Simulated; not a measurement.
Rows from a G0W0 calculation on CdMoO4 (I4_1/a) (G0W0 on LDA, plane waves, PAW; 4×4×4 mesh, 816 empty bands, screening to 180 eV, plasmon pole), in eV. Spin-orbit coupling is left out.

```tsv
row	k	band	start	Σx	Σc at the solution	Vxc
A	Γ	c2	12.124	-16.094	-4.460	-21.948
B	(0.250, 0.250, -0.250)	v1	8.444	-26.079	4.391	-21.303
C	Γ	v1	8.506	-26.166	4.378	-21.414
D	Γ	c1	10.853	-14.491	-4.395	-20.112
E	(0.250, 0.250, -0.250)	c1	10.803	-14.031	-4.496	-19.745
F	(0.250, 0.250, -0.250)	c2	11.824	-14.740	-4.345	-20.325
```

Question: Work out each quasiparticle level and how far it moved.

The quasiparticle equation reads E = start + Σx + Σc(E) − Vxc.

```tsv
row	E (eV)	shift (eV)
A	13.517	+1.393
B	8.060	−0.385
C	8.131	−0.375
D	12.080	+1.227
E	12.021	+1.217
F	13.064	+1.240
```

Limits: not at the basis limit; d shell near the gap, gap tends to lie low; no spin-orbit coupling.

Measured cost: 3.7 min on 1 × NVIDIA H100 80GB HBM3 (shared by up to 6 runs) with 3 threads of AMD EPYC 7R13 (Zen 3), shared host (G0W0, LDA, CdMoO4, 12 atoms, k-mesh 4×4×4, cutoff 420 eV, 816 empty bands, screening cutoff 180 eV, plasmon pole).

[Paths, hosts, dates, memory and timing lines, banners, echoed tables and standing remarks are left out of the program output.]

[Logs are printed without paths, hosts, clocks, repeated set-up lines and the standing remarks that a program may print on its own settings, such as how far it seeks lower states.]

[Runs of the session that timed out or met a known fault of the program may be left out.]

[Cells called generated may have been cut or substituted from an entry of the Crystallography Open Database or the Materials Project.]

[Hosts, paths, dates, database ids (printed as entryN), source tags and the programs' standing remarks are cut or masked in the printed files.]
